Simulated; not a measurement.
# NaTaSe2 (model structure): what the settings do to the optical spectrum

How far do the settings move the optical read-outs of NaTaSe2 (model structure)? The structure is a model built here, which may or may not match a known phase. It was built so: All S replaced by Se and V replaced by Ta in the R3m structure of NaVS2.

Method: DFT, PBE, plane-wave PAW, default files, scalar-relativistic, independent-particle optical response without local fields.

### Step 1. Starting point

Symmetry: R3m, No. 160, trigonal system. Conventional cell: a = 3.614 Å, b = 3.614 Å, c = 22.701 Å, α = 90.00°, β = 90.00°, γ = 120.00°. Ta has 6 Se at 2.45 to 2.58 Å nearest. Se has 3 Ta at 2.58 Å and 3 Na at 3.03 Å nearest. Se has 3 Ta at 2.45 Å and 3 Na at 3.31 Å nearest. Na has 6 Se at 3.03 to 3.31 Å nearest. All S replaced by Se and V replaced by Ta in the R3m structure of NaVS2. Farther neighbours and most contacts between anions are not listed.

### Step 2. Relaxation

Spectra hang on bond lengths, so the cell is first brought to its minimum.

This step: DFT, PBE, plane-wave PAW, default files, scalar-relativistic, relaxation.

Input file input.yaml:

```yaml
crystal:
  lattice:
    - [1.80677675, 1.04314304, 7.5669351]
    - [-1.80677675, 1.04314304, 7.5669351]
    - [0.0, -2.08628608, 7.5669351]
  atoms:
    - { symbol: Ta, position: [0.0, 0.0, 0.0] }
    - { symbol: Se, position: [0.6, 0.6, 0.6] }
    - { symbol: Se, position: [0.39, 0.39, 0.39] }
    - { symbol: Na, position: [0.17, 0.17, 0.17] }
kpoints:
  mp_grid: { grid: [7, 7, 7] }
scf:
  occupations: { method: fermi_dirac, width: 0.05 }
hamiltonian:
  xc: pbe
  pseudopotentials: { kind: paw }
output:
  forces: true
  stress: true
relax:
  f_tol: 0.02
  max_steps: 50
  cell: {}
```

Run with:

```bash
$ dft run input.yaml --threads 4 --pin off --max-ram 8192MiB --backend cpu --events-out ev --progress --plain --runs-dir out
```

Numbers of over 12 decimals in the logs are rounded to 6 here.

Output:

```text
[...]
cell:  # Å, volume = 84.6005 Å³
    - [1.785363, 1.030780, 7.661771]
    - [-1.785363, 1.030780, 7.661771]
    - [0, -2.061560, 7.661771]
  atoms:
    - { symbol: Ta, position: [-0.0015117, -0.0015117, -0.0015117] }
    - { symbol: Se, position: [0.593135, 0.593135, 0.593135] }
    - { symbol: Se, position: [0.403715, 0.403715, 0.403715] }
    - { symbol: Na, position: [0.164662, 0.164662, 0.164662] }
[key lines of the parts left out:]
SCF converged after 7 iterations
Free energy (F): -22359.970156 eV
Fermi energy:    11.159992 eV
P = ⅓ Tr σ = -0.0138 GPa (-0.138 kbar)
```

It took 10 s on 4 threads of Intel Xeon 6975P-C (Granite Rapids), shared host; peak memory 0.48 GiB.

Relaxation path:

```csv
step,energy less that of the first step (eV),largest force component (eV/Å),pressure (GPa),volume (Å³)
1,0.0000,4.3976,11.38,85.57
2,-0.7899,0.6586,-0.96,88.88
3,-0.8290,0.3256,-1.16,87.60
4,-0.8615,0.1453,-0.03,84.04
5,-0.8644,0.0227,0.00,84.65
6,-0.8645,0.0022,-0.01,84.60
7*,-0.8644,0.0022,-0.01,84.60
```

Relaxation steps marked * repeat the geometry before them on a plane-wave basis chosen anew for their cell, so energy and pressure can jump there.

Forces are held to the 6 operations that the run works with; a distortion that breaks them can't arise in this run.

```csv
"conventional cell, symmetrised",before,after,change
a (Å),3.614,3.571,-1.2 %
b (Å),3.614,3.571,-1.2 %
c (Å),22.701,22.985,+1.3 %
volume (Å³/atom),21.39,21.15,-1.1 %
```

The atoms that moved most (Å, as changes of fractional coordinates times the final cell):

```csv
atom,dx,dy,dz,length
Se3,0.000,0.000,0.315,0.315
Se2,0.000,0.000,-0.158,0.158
Na4,0.000,0.000,-0.123,0.123
Ta1,0.000,0.000,-0.035,0.035
```

The relaxed structure:

```xyz
4
Lattice="1.7854 1.0308 7.6618 -1.7854 1.0308 7.6618 0.0000 -2.0616 7.6618" Properties=species:S:1:pos:R:3 pbc="T T T"
Ta    0.0000    0.0000   -0.0347
Se    0.0000    0.0000   13.6334
Se    0.0000    0.0000    9.2795
Na    0.0000    0.0000    3.7848
```

The relaxation ends with a largest force component of 0.0022 eV/Å and a pressure of -0.01 GPa.

### Step 3. Spectrum

With the density converged, the vertical transitions are summed over the zone.

This step: DFT, PBE, plane-wave PAW, default files, scalar-relativistic, independent-particle optical response without local fields.

Input file input.yaml:

```yaml
crystal:
  lattice:
    - [1.7853634202, 1.0307800512, 7.6617709823]
    - [-1.7853634202, 1.0307800512, 7.6617709823]
    - [0.0, -2.0615601025, 7.6617709823]
  atoms:
    - { symbol: Ta, position: [-0.0015117034, -0.0015117034, -0.0015117034] }
    - { symbol: Se, position: [0.5931345104, 0.5931345104, 0.5931345104] }
    - { symbol: Se, position: [0.4037148816, 0.4037148816, 0.4037148816] }
    - { symbol: Na, position: [0.1646623115, 0.1646623115, 0.1646623115] }
kpoints:
  mp_grid: { grid: [10, 10, 10] }
scf:
  occupations: { method: fermi_dirac, width: 0.05 }
hamiltonian:
  xc: pbe
  pseudopotentials: { kind: paw }
output:
  optics:
    e_range: [0, 22]
    de: 0.05
    sigma: 0.1
    drude_damping: 0.1
    nscf_kmesh: { grid: [14, 14, 14] }
    bands: { spectra_wanted_up_to: 22 }
```

Output:

```text
[...]
Crystal: 4 atoms, lattice volume = 84.601 Å³
Basis set: ecut = 420 eV, 1621 PW (Γ), FFT grids on a1−a3, a2−a3, a3
Bands: 33, of which v1, the nominal top of the filled ones, is band 27 counted from 1 (26 counted from 0)
[...]
k-points: 116 of 1000 (time reversal used)
[...]
SCF 1 converged in 10 iterations: F = -22359.954373 eV  dr2 = 1.01e-12
[...]
SCF converged after 10 iterations
Free energy (F): -22359.954373 eV
[...]
Fermi energy:    11.117758 eV
[...]
(head of the table of spectra)
# intraband_term = drude
# n_periodic_directions = 3
# eps1_interband_at_0(xx yy zz xy xz yz) = 152.957808 152.957808 45.559588 0.000000 0.000000 0.000000
# eps1_interband_at_0_completed(xx yy zz) = 152.990996 152.990996 45.592991
# k_sum = mesh_cells
# eps2_relative_error = 0.0015
# drude_weight_relative_error = 0.0064
# eps1_interband_at_0_relative_error = 0.0136
# f_sum_interband_n_eff(xx yy zz) = 27.317743 27.317743 28.104737
# f_sum_interband_n_eff_momentum_only(xx yy zz) = 22.319155 22.319155 23.089826
# fermi_ev = 11.151294
# fermi_mp_grid = 14 14 14
# fermi_mp_shift = 0 0 0
# occupation_method = fermi_dirac
# smearing_width_ev = 5e-2
# drude_damping_ev = 1e-1
# drude_plasma_energy_squared_ev2(xx yy zz xy xz yz) = 16.331744 16.331744 2.898727 0.000000 0.000000 0.000000
# drude_plasma_energy_ev(xx yy zz) = 4.041255 4.041255 1.702565
# f_sum_intraband_n_eff(xx yy zz) = 1.002054 1.002054 0.177855
# f_sum_n_eff(xx yy zz) = 28.319797 28.319797 28.282591 of n_electrons = 54.000000
```

Elapsed: 3.3 min, on 4 threads; peak memory 4.4 GiB; 13 min of CPU time.

Numbers from this step:

```
main peak of the optical conductivity above 1 eV, first axis : 6.426 eV
centre of weight of the strongest loss peak in the window    : 18.59 eV
Drude plasma energy, first axis                              : 4.041 eV
bands summed                                                 : 78
spectra valid up to                                          : 31.36 eV
program's estimate of the k-sum error in Im epsilon          : 0.15 %
electrons in the f-sum                                       : 28.32
```

The Im ε has structure finer than the step of the table below, so its rows give means over 0.5 eV, whole bins alone (the curve runs from 0.3 to 22 eV). Peaks (eV: height): E ∥ x or y 4.95: 9.29, 5.80: 9.73, 6.40: 9.69, 9.15: 4.88; E ∥ z 5.60: 13.8, 6.50: 12.6.

Im ε against photon energy; means over each step:

```csv
photon energy (eV),E ∥ x or y,E ∥ z
1.0,15.9,9.32
1.5,6.80,3.89
2.0,5.87,3.50
2.5,3.98,3.42
3.0,3.82,3.18
3.5,5.10,3.56
4.0,5.45,5.34
4.5,6.71,8.09
5.0,9.01,10.4
5.5,8.50,12.8
6.0,8.77,10.7
6.5,8.50,11.9
7.0,5.90,11.5
7.5,4.68,9.59
8.0,4.10,7.89
8.5,3.65,5.84
9.0,4.58,3.58
9.5,3.41,1.92
10.0,2.95,1.87
10.5,2.78,1.44
11.0,2.38,1.64
11.5,2.13,1.68
12.0,1.78,1.27
12.5,1.50,1.04
13.0,1.32,0.949
13.5,1.20,1.12
14.0,1.04,1.17
14.5,0.973,0.850
15.0,0.845,0.751
15.5,0.786,0.647
16.0,0.553,0.624
16.5,0.458,0.471
17.0,0.418,0.440
17.5,0.378,0.405
18.0,0.336,0.370
18.5,0.274,0.305
19.0,0.279,0.314
19.5,0.257,0.241
20.0,0.234,0.220
20.5,0.215,0.217
21.0,0.189,0.174
21.5,0.174,0.156
```

### Step 4. Sum at the mesh points, 14×14×14

How good is the plain sum over mesh points?

Edit input.yaml of step 3 so:

```diff
@@ -24,2 +24,3 @@
     nscf_kmesh: { grid: [14, 14, 14] }
+    kdotp_interpolation: "off"
     bands: { spectra_wanted_up_to: 22 }
```

Output:

```text
[...]
Crystal: 4 atoms, lattice volume = 84.601 Å³
Basis set: ecut = 420 eV, 1621 PW (Γ), FFT grids on a1−a3, a2−a3, a3
Bands: 33, of which v1, the nominal top of the filled ones, is band 27 counted from 1 (26 counted from 0)
[...]
k-points: 116 of 1000 (time reversal used)
[...]
SCF 1 converged in 10 iterations: F = -22359.954373 eV  dr2 = 1.01e-12
[...]
SCF converged after 10 iterations
Free energy (F): -22359.954373 eV
[...]
Fermi energy:    11.117758 eV
[...]
(head of the table of spectra)
# intraband_term = drude
# n_periodic_directions = 3
[...]
# eps1_interband_at_0_completed(xx yy zz) = 121.626672 121.626672 37.760674
# k_sum = mesh_points (output.optics.kdotp_interpolation: off)
# f_sum_interband_n_eff(xx yy zz) = 27.233402 27.233402 28.066311
# f_sum_interband_n_eff_momentum_only(xx yy zz) = 22.280631 22.280631 23.099315
# fermi_ev = 11.138367
# fermi_mp_grid = 14 14 14
# fermi_mp_shift = 0 0 0
# occupation_method = fermi_dirac
# smearing_width_ev = 5e-2
# intraband_participation_number = 432.764585 of 2744 mesh points
# intraband_mesh_spread = 0.865240
# drude_damping_ev = 1e-1
[...]
# drude_plasma_energy_ev(xx yy zz) = 3.554338 3.554338 1.681768
# intraband_mesh_error_estimate(xx yy zz lowest highest) = -0.208453 -0.208453 -0.056498 -0.208453 -0.056498
# f_sum_intraband_n_eff(xx yy zz) = 0.775132 0.775132 0.173536
# f_sum_n_eff(xx yy zz) = 28.008536 28.008536 28.239847 of n_electrons = 54.000000
```

Elapsed: 43 s, on 4 threads; peak memory 2.3 GiB; 2.7 min of CPU time.

Numbers from this step:

```
centre of weight of the strongest loss peak in the window : 18.51 eV
Drude plasma energy, first axis                           : 3.554 eV
spectra valid up to                                       : 31.67 eV
electrons in the f-sum                                    : 28.01
```

The sum runs over mesh points 0.15 Å⁻¹ apart with no interpolation, so peaks are partly noise of the mesh, and the Drude plasma energy, a sum over the Fermi surface, isn't converged.

The Im ε, E ∥ x or y has structure finer than the step of the table below, so its rows give means over 1 eV, whole bins alone (the curve runs from 0.3 to 22 eV). Peaks (eV: height): base run 5.0: 9.29, 5.8: 9.73, 6.4: 9.69, 9.2: 4.88; sum at the mesh points, 14×14×14 0.3: 135.

The runs together, line E ∥ x or y. The Im ε, E ∥ x or y by photon energy; means over each step:

```csv
photon energy (eV),base run,"sum at the mesh points, 14×14×14"
1,20.6,20.3
2,5.63,5.41
3,4.05,4.04
4,5.54,5.39
5,8.36,8.41
6,8.97,9.04
7,6.05,5.97
8,4.05,4.10
9,4.20,4.15
10,2.91,2.91
11,2.45,2.44
12,1.80,1.83
13,1.35,1.33
14,1.06,1.04
15,0.857,0.867
16,0.581,0.573
17,0.416,0.428
18,0.329,0.329
19,0.273,0.270
20,0.236,0.233
21,0.190,0.191
```

The Drude plasma energy along the first axis goes from 4.04 to 3.55 eV and the centre of weight of the strongest loss peak goes from 18.6 to 18.5 eV, in 22 % of the base run's time.

### Step 5. Norm-conserving files

Against step 3, at the same geometry, the potentials and the cutoff change.

Another family of potentials for the same physics.

This step: DFT, PBE, plane waves, norm-conserving files, scalar-relativistic, independent-particle optical response without local fields.

Edit input.yaml of step 4 so:

```diff
@@ -16,3 +16,3 @@
   xc: pbe
-  pseudopotentials: { kind: paw }
+  pseudopotentials: { kind: nc }
 output:
@@ -24,3 +24,2 @@
     nscf_kmesh: { grid: [14, 14, 14] }
-    kdotp_interpolation: "off"
     bands: { spectra_wanted_up_to: 22 }
```

The cutoff isn't typed and follows the default for these files.

Output:

```text
[...]
Crystal: 4 atoms, lattice volume = 84.601 Å³
Basis set: ecut = 1197.300995 eV, 7933 PW (Γ), FFT grids on a1−a3, a2−a3, a3
Bands: 33, of which v1, the nominal top of the filled ones, is band 27 counted from 1 (26 counted from 0)
[...]
k-points: 116 of 1000 (time reversal used)
[...]
SCF 1 converged in 8 iterations: F = -9616.636944 eV  dr2 = 1.21e-8
[...]
SCF converged after 8 iterations
Free energy (F): -9616.636944 eV
[...]
Fermi energy:    11.373175 eV
[...]
(head of the table of spectra)
# intraband_term = drude
# n_periodic_directions = 3
[...]
# eps1_interband_at_0_completed(xx yy zz) = 153.554069 153.554069 45.557484
# k_sum = mesh_cells
# eps2_relative_error = 0.0016
# drude_weight_relative_error = 0.0069
# eps1_interband_at_0_relative_error = 0.0144
# f_sum_interband_n_eff(xx yy zz) = 29.339503 29.339503 30.137224
# f_sum_interband_n_eff_momentum_only(xx yy zz) = 25.563400 25.563400 26.297783
# fermi_ev = 11.406637
# fermi_mp_grid = 14 14 14
# fermi_mp_shift = 0 0 0
# occupation_method = fermi_dirac
# smearing_width_ev = 5e-2
# drude_damping_ev = 1e-1
[...]
# drude_plasma_energy_ev(xx yy zz) = 4.039309 4.039309 1.699123
# f_sum_intraband_n_eff(xx yy zz) = 1.001089 1.001089 0.177137
# f_sum_n_eff(xx yy zz) = 30.340592 30.340592 30.314361 of n_electrons = 54.000000
```

The job ended after 14 min (4 threads; peak memory 6.3 GiB; 42 min of CPU time).

This step gave:

| Property | Result |
| --- | --- |
| main peak of the optical conductivity above 1 eV, first axis | 6.423 eV |
| centre of weight of the strongest loss peak in the window | 18.31 eV |
| Drude plasma energy, first axis | 4.039 eV |
| spectra valid up to | 31.37 eV |
| program's estimate of the k-sum error in Im epsilon | 0.16 % |
| electrons in the f-sum | 30.34 |

The Im ε, E ∥ x or y has structure finer than the step of the table below, so its rows give means over 0.5 eV, whole bins alone (the curve runs from 0.3 to 22 eV). Peaks (eV: height): base run 4.95: 9.29, 5.80: 9.73, 6.40: 9.69, 9.15: 4.88; norm-conserving files 4.95: 9.28, 5.80: 9.69, 6.40: 9.65, 9.15: 4.84.

The runs together, line E ∥ x or y. Im ε, E ∥ x or y against photon energy; means over each step:

```csv
photon energy (eV),base run,norm-conserving files
1.0,15.9,15.9
1.5,6.80,6.77
2.0,5.87,5.86
2.5,3.98,3.97
3.0,3.82,3.81
3.5,5.10,5.09
4.0,5.45,5.44
4.5,6.71,6.72
5.0,9.01,9.00
5.5,8.50,8.49
6.0,8.77,8.74
6.5,8.50,8.46
7.0,5.90,5.86
7.5,4.68,4.66
8.0,4.10,4.05
8.5,3.65,3.62
9.0,4.58,4.54
9.5,3.41,3.35
10.0,2.95,2.91
10.5,2.78,2.74
11.0,2.38,2.33
11.5,2.13,2.09
12.0,1.78,1.75
12.5,1.50,1.46
13.0,1.32,1.29
13.5,1.20,1.17
14.0,1.04,1.01
14.5,0.973,0.953
15.0,0.845,0.825
15.5,0.786,0.772
16.0,0.553,0.539
16.5,0.458,0.445
17.0,0.418,0.407
17.5,0.378,0.365
18.0,0.336,0.324
18.5,0.274,0.264
19.0,0.279,0.268
19.5,0.257,0.246
20.0,0.234,0.224
20.5,0.215,0.205
21.0,0.189,0.180
21.5,0.174,0.166
```

The conductivity's main peak above 1 eV hardly moves (6.426 to 6.423 eV), the Drude plasma energy along the first axis stays at 4.04 eV and the centre of weight of the strongest loss peak goes from 18.6 to 18.3 eV, at 4.2 times the base run's time.

### Step 6. All-electron LAPW

An all-electron basis checks the pseudopotential approximation; it sums at mesh points, without interpolation.

This step: DFT, PBE, all-electron LAPW, scalar-relativistic, independent-particle optical response without local fields.

Edit input.yaml of step 5 so:

```diff
@@ -16,3 +16,3 @@
   xc: pbe
-  pseudopotentials: { kind: nc }
+  pseudopotentials: { kind: all_electron, lapw: {} }
 output:
```

Output:

```text
[...]
Crystal: 4 atoms, lattice volume = 84.601 Å³
Basis set: ecut = 329.536902 eV, 1127 PW (Γ), FFT grids on a1−a3, a2−a3, a3, exchange–correlation at level 2
Bands: 60, of which v1, the nominal top of the filled ones, is band 50 counted from 1 (49 counted from 0)
[...]
k-points: 116 of 1000 (time reversal used)
[...]
SCF 1 converged in 12 iterations: F = -561243.636719 eV  dr2 = 6.89e-12
[...]
SCF converged after 12 iterations
Free energy (F): -561243.636719 eV
[...]
Fermi energy:    12.707337 eV
[...]
(head of the table of spectra)
# intraband_term = drude
# n_periodic_directions = 3
[...]
# f_sum_interband_n_eff(xx yy zz) = 30.093205 30.093205 30.843980
# fermi_ev = 12.727993
# fermi_mp_grid = 14 14 14
# fermi_mp_shift = 0 0 0
# occupation_method = fermi_dirac
# smearing_width_ev = 5e-2
# intraband_participation_number = 432.461041 of 2744 mesh points
# intraband_mesh_spread = 0.865874
# drude_damping_ev = 1e-1
[...]
# drude_plasma_energy_ev(xx yy zz) = 3.554343 3.554343 1.681020
[...]
# f_sum_intraband_n_eff(xx yy zz) = 0.775135 0.775135 0.173382
# f_sum_n_eff(xx yy zz) = 30.868341 30.868341 31.017362 of n_electrons = 100.000000
# n_bands = 113
# n_bands_set_by = photon_energy
# valid_up_to_ev = 37.229929
```

Wall time 2.7 min (4 threads); peak memory 2.6 GiB; 10 min of CPU time.

Read-outs, printed or worked out from the files:

```
centre of weight of the strongest loss peak in the window : 18.38 eV
Drude plasma energy, first axis                           : 3.554 eV
bands summed                                              : 113
spectra valid up to                                       : 37.23 eV
electrons in the f-sum                                    : 30.87
```

The sum runs over mesh points 0.15 Å⁻¹ apart with no interpolation, so peaks are partly noise of the mesh, and the Drude plasma energy, a sum over the Fermi surface, isn't converged.

The Im ε, E ∥ x or y has structure finer than the step of the table below, so its rows give means over 1 eV, whole bins alone (the curve runs from 0.3 to 22 eV). Peaks (eV: height): base run 5.0: 9.29, 5.8: 9.73, 6.4: 9.69, 9.2: 4.88; all-electron LAPW 0.3: 134.

The runs together, line E ∥ x or y. Im ε, E ∥ x or y against photon energy; means over each step:

```csv
photon energy (eV),base run,all-electron LAPW
1,20.6,20.3
2,5.63,5.41
3,4.05,4.04
4,5.54,5.39
5,8.36,8.43
6,8.97,9.06
7,6.05,5.97
8,4.05,4.09
9,4.20,4.14
10,2.91,2.91
11,2.45,2.43
12,1.80,1.83
13,1.35,1.33
14,1.06,1.04
15,0.857,0.863
16,0.581,0.570
17,0.416,0.426
18,0.329,0.327
19,0.273,0.269
20,0.236,0.232
21,0.190,0.251
```

The Drude plasma energy along the first axis goes from 4.04 to 3.55 eV and the centre of weight of the strongest loss peak goes from 18.6 to 18.4 eV, at about the same cost. Part of this change is the error of a sum at mesh points without interpolation, not the method.

### Step 7. The ladder

Times are for 4 threads of Intel Xeon 6975P-C (Granite Rapids), shared host. Results by setting:

```csv
no.,run,"Drude plasma energy, first axis (eV)",centre of weight of the strongest loss peak in the window (eV),time,memory (GiB)
1,spectrum,4.041,18.59,3.3 min,4.4
2,"sum at the mesh points, 14×14×14 (k not converged)",3.554,18.51,43 s,2.3
3,norm-conserving files,4.039,18.31,14 min,6.3
4,all-electron LAPW (k not converged),3.554,18.38,2.7 min,2.6
```

### Step 8. Summary of results

```yaml
main_peak_of_the_optical_conductivity_above_1_ev_first_axis: 6.43 eV
drude_plasma_energy_first_axis: 4.04 eV
centre_of_weight_of_the_strongest_loss_peak_in_the_window_first_axis: 18.6 eV
```

**Reading.** The Drude plasma energy along the first axis moves most in “sum at the mesh points, 14×14×14” (-12 %) and “all-electron LAPW” (-12 %, partly through the sum over k). It changes by under 1 % in “norm-conserving files”. Along x the bare Drude plasma energy is 4.0 eV; Re ε first rises through zero at 2.25 eV, far lower, because interband transitions screen the carriers. Im ε is 4.9 there, so the loss peak at that energy is weak. Across the runs of step 7 the Drude plasma energy, first axis runs from 3.55 eV (sum at the mesh points, 14×14×14 (k not converged)) to 4.04 eV (spectrum), while the wall time spans a factor of 19. In the base run ε includes the program's bounded estimate of what the bands above those summed add. The carriers' damping of 0.1 eV is typed, not computed; at 0.8 eV the carriers give 14 % of Im ε along the first axis; the rest comes from the sum over bands, which at low energy also holds close bands and the noise of the mesh. The run has no spin polarisation; magnetic order or correlation, untested here, could change the spectrum. Spin-orbit coupling is left out although heavy atoms are present. The Fermi-Dirac width of 0.05 eV acts as an electron temperature of 580 K in the carriers' term.

[Logs are printed without paths, hosts, clocks, repeated set-up lines and the standing remarks that a program may print on its own settings, such as how far it seeks lower states.]

[Hosts, paths, dates, database ids (printed as entryN), source tags and the programs' standing remarks are cut or masked in the printed files.]
